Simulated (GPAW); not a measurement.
## CsNbN2 (Fd-3m): G0W0 with GPAW, start to end

Aim: the G0W0 gap of CsNbN2 (Fd-3m) on LDA, step by step.

Calculated with GPAW 26.7.0; LDA and many-body steps on it, plane waves.

## Step 1: The starting structure

Symmetry: Fd-3m, No. 227, cubic system. Conventional cell: a = 8.962 Å, b = 8.962 Å, c = 8.962 Å, α = 90.00°, β = 90.00°, γ = 90.00°. Nearest to Cs lie 12 N at 3.72 Å and 4 Cs at 3.88 Å and 4 Nb at 3.88 Å. Nearest to Nb lie 4 N at 1.94 Å. N has 2 Nb at 1.94 Å and 6 Cs at 3.72 Å nearest. Farther neighbours and most contacts between anions are not listed.

The cell and positions are those that the Materials Project relaxed with its own functionals (PBE, PBE+U or r2SCAN), kept fixed. Spin-orbit coupling is left out unless a step names it.

## Step 2: Ground state

This step: GPAW 26.7.0; DFT, LDA, plane waves, PAW.

The ground-state density comes first.

run.py

```python
import json
import numpy as np
from gpaw.mpi import world
from ase import Atoms
from gpaw import GPAW, PW, FermiDirac

atoms = Atoms(['Cs', 'Cs', 'Nb', 'Nb', 'N', 'N', 'N', 'N'],
    cell=[[0.0000000000, 4.4811592912, 4.4811592912],
      [4.4811592912, 0.0000000000, 4.4811592912],
      [4.4811592912, 4.4811592912, 0.0000000000]],
    scaled_positions=[[0.2500000000, 0.2500000000, 0.2500000000],
      [0.0000000000, 0.0000000000, 0.0000000000],
      [0.7500000000, 0.7500000000, 0.7500000000],
      [0.5000000000, 0.5000000000, 0.5000000000],
      [0.6250000000, 0.6250000000, 0.6250000000],
      [0.1250000000, 0.6250000000, 0.6250000000],
      [0.6250000000, 0.1250000000, 0.6250000000],
      [0.6250000000, 0.6250000000, 0.1250000000]],
    pbc=(True, True, True))
calc = GPAW(mode=PW(600),
    xc='LDA',
    kpts={'size': (6, 6, 6), 'gamma': True},
    occupations=FermiDirac(0.001),
    nbands=-10,
    convergence={'density': 1e-6, 'bands': -3},
    maxiter=100,
    txt='gs.txt')
atoms.calc = calc
res = {'energy': atoms.get_potential_energy()}
kpts = calc.get_ibz_k_points()
res['kpts'] = kpts
res['eigenvalues'] = [calc.get_eigenvalues(kpt=k) for k in range(len(kpts))]
res['n_electrons'] = calc.get_number_of_electrons()
calc.write('gs.gpw')

if world.rank == 0:
    with open('result.json', 'w') as f:
        json.dump(res, f, default=lambda x: x.tolist())
```

Started as:

```console
> mpirun -n 4 gpaw python run.py
```

Numbers of over 12 decimals in the logs are rounded to 6 here.

Output:

```text
__  _  _
 | _ |_)|_||  |
 |__||  | ||/\| - 26.7.0

Input parameters:
  mode=PW(ecut=600.0),
  convergence={'density': 1e-06, 'bands': -3},
  kpts=MonkhorstPack(size=(6, 6, 6), gamma=True),
  maxiter=100,
  nbands=-10,
  occupations=Occupations(name='fermi-dirac', width=0.001, fixmagmom=False),
  xc=XC(name='LDA')
  [... matrices ...]
Diagonalizing LCAO Hamiltonian
Converting LCAO to pw mode

                            Nb

                        N
                 N
                     Nb
                   N
                       N

              Cs

       Cs

Atoms  # Å, Bohr magnetons
|   | symbol |        x |        y |        z |    initial magnetic moments |
| 0 |     Cs | 2.240580 | 2.240580 | 2.240580 | ( 0.0000,  0.0000,  0.0000) |
| 1 |     Cs | 0.000000 | 0.000000 | 0.000000 | ( 0.0000,  0.0000,  0.0000) |
| 2 |     Nb | 6.721739 | 6.721739 | 6.721739 | ( 0.0000,  0.0000,  0.0000) |
| 3 |     Nb | 4.481159 | 4.481159 | 4.481159 | ( 0.0000,  0.0000,  0.0000) |
| 4 |      N | 5.601449 | 5.601449 | 5.601449 | ( 0.0000,  0.0000,  0.0000) |
| 5 |      N | 5.601449 | 3.360869 | 3.360869 | ( 0.0000,  0.0000,  0.0000) |
| 6 |      N | 3.360869 | 5.601449 | 3.360869 | ( 0.0000,  0.0000,  0.0000) |
| 7 |      N | 3.360869 | 3.360869 | 5.601449 | ( 0.0000,  0.0000,  0.0000) |

Unit cell  # Å
| periodic |        x |        y |        z |  lengths |    angles |
|      yes | 0.000000 | 4.481159 | 4.481159 | 6.337316 | 60.000000 |
|      yes | 4.481159 | 0.000000 | 4.481159 | 6.337316 | 60.000000 |
|      yes | 4.481159 | 4.481159 | 0.000000 | 6.337316 | 60.000000 |

Number of symmetries: 24
Symmetry operations  # r_c * U_cc + t_c -> r_c
|    | kind |            matrix            |
|  0 |  E   |  1, 0, 0,  0, 1, 0,  0, 0, 1 |
|  1 |  σ   |  1, 0, 0,  0, 0, 1,  0, 1, 0 |
|  2 |  σ   |  1, 0,-1,  0, 1,-1,  0, 0,-1 |
|  3 |  C3  |  1, 0,-1,  0, 0,-1,  0, 1,-1 |
|  4 |  C3  |  1,-1, 0,  0,-1, 1,  0,-1, 0 |
|  5 |  σ   |  1,-1, 0,  0,-1, 0,  0,-1, 1 |
|  6 |  σ   |  0, 1, 0,  1, 0, 0,  0, 0, 1 |
|  7 |  C3  |  0, 1, 0,  0, 0, 1,  1, 0, 0 |
|  8 |  C2  |  0, 1,-1,  1, 0,-1,  0, 0,-1 |
|  9 |  S4  |  0, 1,-1,  0, 0,-1,  1, 0,-1 |
| 10 |  C3  |  0, 0, 1,  1, 0, 0,  0, 1, 0 |
| 11 |  σ   |  0, 0, 1,  0, 1, 0,  1, 0, 0 |
| 12 |  S4  |  0, 0,-1,  1, 0,-1,  0, 1,-1 |
| 13 |  C3  |  0, 0,-1,  0, 1,-1,  1, 0,-1 |
| 14 |  S4  |  0,-1, 1,  1,-1, 0,  0,-1, 0 |
| 15 |  C2  |  0,-1, 1,  0,-1, 0,  1,-1, 0 |
| 16 |  C3  |  0,-1, 0,  1,-1, 0,  0,-1, 1 |
| 17 |  S4  |  0,-1, 0,  0,-1, 1,  1,-1, 0 |
| 18 |  S4  | -1, 1, 0, -1, 0, 1, -1, 0, 0 |
| 19 |  C3  | -1, 1, 0, -1, 0, 0, -1, 0, 1 |
| 20 |  C3  | -1, 0, 1, -1, 1, 0, -1, 0, 0 |
| 21 |  S4  | -1, 0, 1, -1, 0, 0, -1, 1, 0 |
| 22 |  σ   | -1, 0, 0, -1, 1, 0, -1, 0, 1 |
| 23 |  C2  | -1, 0, 0, -1, 0, 1, -1, 1, 0 |

BZ-sampling:
  Number of BZ points: 216
  Number of IBZ points: 16

  Monkhorst-Pack size: [6, 6, 6]
  Monkhorst-Pack shift: [0.083333, 0.083333, 0.083333]

K-points  # in reciprocal-cell coordinates
|     |                                coordinates |     weight |
|   0 | (  0.00000000,   0.00000000,   0.00000000) | 0.00462963 |
|   1 | (  0.16666667,   0.16666667,   0.00000000) | 0.02777778 |
|   2 | (  0.16666667,   0.16666667,   0.16666667) | 0.03703704 |
|   3 | (  0.33333333,   0.16666667,   0.16666667) | 0.05555556 |
|   4 | (  0.33333333,   0.33333333,  -0.33333333) | 0.05555556 |
|   5 | (  0.33333333,   0.33333333,   0.00000000) | 0.02777778 |
|   6 | (  0.33333333,   0.33333333,   0.16666667) | 0.11111111 |
|   7 | (  0.33333333,   0.33333333,   0.33333333) | 0.03703704 |
|   8 | (  0.50000000,   0.33333333,  -0.33333333) | 0.11111111 |
|   9 | (  0.50000000,   0.33333333,  -0.16666667) | 0.05555556 |
| ... |                                            |            |
|  15 | (  0.50000000,   0.50000000,   0.50000000) | 0.01851852 |

Plane wave coefficients: 6039
Cutoff: 600.0 eV

Spin-components: 1 (collinear spins)
Bands:           42
Projectors:      42
Spin-degeneracy: 2
Datatype:        complex128

  Storage: CPU
  Wave functions: 64_350_720 bytes (16_087_680 per core)
  Projectors: 50_561_280 bytes (12_640_320 per core)
  [... matrices ...]
Parallelization:
  kpt:    4
  domain: 1
  band:   1

Density:
  Valence electrons: 64.0
  Components: 1
  Grid points: [36 36 36]
  Charge: 0.0  # |e|

Potential:
  Grid points: [36 36 36]

species:
  Cs:
    name:    Caesium
    Z:       55.0
    valence: 9
    core:    46
    charge:  0.0  # [|e|]
    compensation charges:
      type: gauss
      rc: 0.33  # [Å]
      lmax: 2
    cutoffs:
      filter: 2.06  # [Å]
      core: 2.51  # [Å]
    projectors
    | kind |    occ | energy [eV] | rcut [Å] |
    |   5s |  2.000 |     -26.872 |    1.164 |
    |   6s |  1.000 |      -2.224 |    1.164 |
    |   5p |  6.000 |     -13.611 |    1.058 |
    |    p |        |      13.601 |    1.058 |
    |    d |        |       0.000 |    1.058 |

    Using partial waves for Cs as LCAO basis

  Nb:
    name:    Niobium
    Z:       41.0
    valence: 13
    core:    28
    charge:  0.0  # [|e|]
    compensation charges:
      type: gauss
      rc: 0.40  # [Å]
      lmax: 2
    cutoffs:
      filter: 2.35  # [Å]
      core: 1.51  # [Å]
    projectors
    | kind |    occ | energy [eV] | rcut [Å] |
    |   4s |  2.000 |     -58.430 |    1.323 |
    |   5s |  1.000 |      -4.193 |    1.323 |
    |   4p |  6.000 |     -34.616 |    1.323 |
    |   5p |  0.000 |      -1.221 |    1.323 |
    |   4d |  4.000 |      -3.208 |    1.244 |
    |    d |        |      24.003 |    1.244 |

    Using partial waves for Nb as LCAO basis

  N:
    name:    Nitrogen
    Z:       7.0
    valence: 5
    core:    2
    charge:  0.0  # [|e|]
    compensation charges:
      type: gauss
      rc: 0.18  # [Å]
      lmax: 2
    cutoffs:
      filter: 1.11  # [Å]
      core: 0.96  # [Å]
    projectors
    | kind |    occ | energy [eV] | rcut [Å] |
    |   2s |  2.000 |     -18.420 |    0.603 |
    |   2p |  3.000 |      -7.237 |    0.529 |
    |    s |        |       8.791 |    0.603 |
    |    p |        |      19.974 |    0.529 |
    |    d |        |       0.000 |    0.577 |

    Using partial waves for N as LCAO basis

Reference energy: -636743.088423  # eV

eigensolver:
  PPCG
  Converge bands: -3
  niter=2

density mixing:
  MSR1-Mixer
  Pratt-step length: 0.05
  Maximum mixing coefficient: 0.75
  Old densities: 10
  SVD Regularization: 0.005
  Good broyden scale: 1.0
  Trust region scale: 1.0
  Backstep threshold: 4.0
  History deletion threshold: 6.0
  Fourier metric: weight=20.0, sigma=0.015

occupation numbers:
  Fermi-Dirac:
    width: 0.0010  # eV

poisson solver:
  ecut: 4800.0  # eV

xc functional:
  name: None

Initialization done in: 2.276 s

convergence criteria:
- Maximum integral of absolute [dens]ity change: 1e-06 electrons / valence electron
- Maximum [total energy] change in last 3 cyles: 0.0005 eV / valence electron
- Maximum integral of absolute [eigenst]ate change: 4e-08 eV^2 / valence electron
maximum number of iterations: 100

SCF iterations
|iter     |     time |      energy | eigst |  dens |
|iter:   1|  |  -82.762834 | +0.48 |       |
|iter:   2|  |  -78.086477 | -0.55 | -0.74 |
|iter:   3|  |  -68.668923 | +0.44 | -0.80 |
|iter:   4|  |  -68.191425 | -0.41 | -1.35 |
|iter:   5|  |  -68.077534 | -0.74 | -1.61 |
|iter:   6|  |  -68.072957 | -0.95 | -2.19 |
|iter:   7|  |  -68.072276c| -1.10 | -2.74 |
|iter:   8|  |  -68.072107c| -1.29 | -3.09 |
|iter:   9|  |  -68.072109c| -1.47 | -3.83 |
|iter:  10|  |  -68.072108c| -1.66 | -4.27 |
|iter:  11|  |  -68.072108c| -1.84 | -4.91 |
|iter:  12|  |  -68.072108c| -2.02 | -5.31 |
|iter:  13|  |  -68.072108c| -2.24 | -6.20c|
|iter:  14|  |  -68.072108c| -2.43 | -6.64c|
|iter:  15|  |  -68.072108c| -2.66 | -6.93c|
|iter:  16|  |  -68.072108c| -2.88 | -7.54c|
|iter:  17|  |  -68.072108c| -3.06 | -8.25c|
|iter:  18|  |  -68.072108c| -3.31 | -8.69c|
|iter:  19|  |  -68.072108c| -3.45 | -9.13c|
|iter:  20|  |  -68.072108c| -3.67 | -9.54c|
|iter:  21|  |  -68.072108c| -3.82 | -9.69c|
|iter:  22|  |  -68.072108c| -3.95 |-10.19c|
|iter:  23|  |  -68.072108c| -4.16 |-10.32c|
|iter:  24|  |  -68.072108c| -4.21 |-11.29c|
|iter:  25|  |  -68.072108c| -4.41 |-11.60c|
|iter:  26|  |  -68.072108c| -4.44 |-11.85c|
|iter:  27|  |  -68.072108c| -4.61 |-12.30c|
|iter:  28|  |  -68.072108c| -4.67 |-12.99c|
|iter:  29|  |  -68.072108c| -4.76 |-13.48c|
|iter:  30|  |  -68.072108c| -4.86 |-13.56c|
|iter:  31|  |  -68.072108c| -4.97 |-14.02c|
[...]
|iter:  57|  |  -68.072108c| -6.12 |-15.34c|
|iter:  58|  |  -68.072108c| -6.15 |-15.31c|
|iter:  59|  |  -68.072108c| -6.23 |-15.33c|
|iter:  60|  |  -68.072108c| -6.23 |-15.37c|
|iter:  61|  |  -68.072108c| -6.26 |-15.39c|
[... further lines of this kind ...]
|iter:  84|  |  -68.072108c| -7.42c|-15.30c|

Converged in 84 steps
SCF loop duration: 142.518 s (1.697 s/step)
Energy contributions relative to reference atoms: (reference = -636743.088423)
  [... matrices ...]
Energy contributions:
  Kinetic:          18.571988
  Coulomb:         -34.999075
  Zero:             -0.728702
  External:          0.000000
  Xc:              -50.916319
  Entropy:          -0.000000
  Spinorbit:         0.000000
  ----------------------------
  Free energy:     -68.072108
  Extrapolated:    -68.072108

dipole moment: (-54.225650, -54.225650, -54.225650)  # |e|*Ang

Fermi level: 5.532
Eigenvalues  # (at kpt = [0.000, 0.000, 0.000])
| band index |      eig [eV] | occ [0-2] |
|          0 |       -49.053 |     2.000 |
|        ... |               |           |
|         24 |         1.582 |     2.000 |
|         25 |         2.190 |     2.000 |
|         26 |         3.879 |     2.000 |
|         27 |         3.879 |     2.000 |
|         28 |         3.879 |     2.000 |
|         29 |         5.087 |     2.000 |
|         30 |         5.087 |     2.000 |
|         31 |         5.087 |     2.000 |
|         32 |         6.656 |     0.000 |
[...]
|         36 |         7.523 |     0.000 |
|         37 |         7.523 |     0.000 |
|         38 |         9.966 |     0.000 |
|         39 |         9.966 |     0.000 |
|        ... |               |           |
|         41 |        11.689 |     0.000 |

Gap: 1.557 eV
Transition (v -> c):
  (s=0, k=15, n=31, [0.50, 0.50, 0.50]) -> (s=0, k=0, n=32, [0.00, 0.00, 0.00])
Direct/indirect transitions are different
Direct gap: 1.569 eV
Transition at: (s=0, k=0, n=31, [0.00, 0.00, 0.00])
# Writing to gs.gpw (mode='')
  [... matrices ...]
```

Wall time 2.4 min (4 MPI ranks of Arm Neoverse V1, shared host); peak memory 1.1 GiB.

Numbers from this step:

```
total energy               : -68.0721 eV
gap                        : 1.557 eV
k of the valence top       : 0.5, 0.5, 0.5
k of the conduction bottom : 0, 0, 0
least direct gap           : 1.569 eV
```

The gap is indirect, with the least direct gap 0.012 eV higher.

## Step 3: Empty states on the mesh, 2×2×2 mesh, 418 bands

The sums over transitions need many empty states on a uniform mesh; this step solves for them.

run.py

```python
import json
import numpy as np
from gpaw.mpi import world
from gpaw import GPAW

calc = GPAW('gs.gpw').fixed_density(kpts={'size': (2, 2, 2), 'gamma': True},
    nbands=487,
    convergence={'bands': 418},
    txt='nscf.txt')
calc.write('full.gpw', mode='all')
res = {}
kpts = calc.get_ibz_k_points()
res['kpts'] = kpts
res['eigenvalues'] = [calc.get_eigenvalues(kpt=k) for k in range(len(kpts))]
res['n_electrons'] = calc.get_number_of_electrons()

if world.rank == 0:
    with open('result.json', 'w') as f:
        json.dump(res, f, default=lambda x: x.tolist())
```

Started as:

```console
> mpirun -n 4 gpaw python run.py
```

Output:

```text
Diagonalizing LCAO Hamiltonian
Converting LCAO to pw mode
convergence criteria:
- Maximum integral of absolute [eigenst]ate change: 4e-08 eV^2 / valence electron
maximum number of iterations: 100

SCF iterations
|iter     |     time |      energy | eigst |  dens |
|iter:   1|  |             | +4.47 |       |
|iter:   2|  |             | +3.31 |       |
|iter:   3|  |             | +2.19 |       |
[...]
|iter:  14|  |             | -6.66 |       |
|iter:  15|  |             | -6.97 |       |
|iter:  16|  |             | -7.46c|       |
SCF steps: 16
  __  _  _
 | _ |_)|_||  |
 |__||  | ||/\| - 26.7.0

Input parameters:
  mode=PW(ecut=600.0),
  convergence={'bands': 418},
  gpts=array([36, 36, 36]),
  kpts=MonkhorstPack(size=(2, 2, 2), gamma=True),
  maxiter=100,
  nbands=487,
  occupations=Occupations(name='fermi-dirac', width=0.001, fixmagmom=False),
  parallel={},
  xc=XC(name='LDA')
# Writing to full.gpw (mode='all')
  [... matrices ...]

timing:  # [seconds]
  Total: 0.120  # ━━━━━━━━━━━━━━━━━━━━━━━━━━━━━━━━━━━━━━━━━━━━━━━━━━━━━━━━━━━
```

Run time: 2.6 min. Hardware: 4 MPI ranks; peak memory 1.1 GiB; 10 min of CPU time.

Numbers from this step:

```yaml
gap: 1.557 eV
k_of_the_valence_top: 0.5, 0.5, 0.5
k_of_the_conduction_bottom: 0, 0, 0
least_direct_gap: 1.569 eV
k_points_computed: 3
lowest_point_of_the_top_converged_band_above_the_valence_top: 87.7258 eV
```

On this mesh the gap is 1.557 eV.

[end of part 1 of 2]

[Paths, hosts, dates, memory and timing lines, banners, echoed tables and standing remarks are left out of the program output.]

[Logs are printed without paths, hosts, clocks, repeated set-up lines and the standing remarks that a program may print on its own settings, such as how far it seeks lower states.]

[Runs of the session that timed out or met a known fault of the program may be left out.]

[Hosts, paths, dates, database ids (printed as entryN), source tags and the programs' standing remarks are cut or masked in the printed files.]
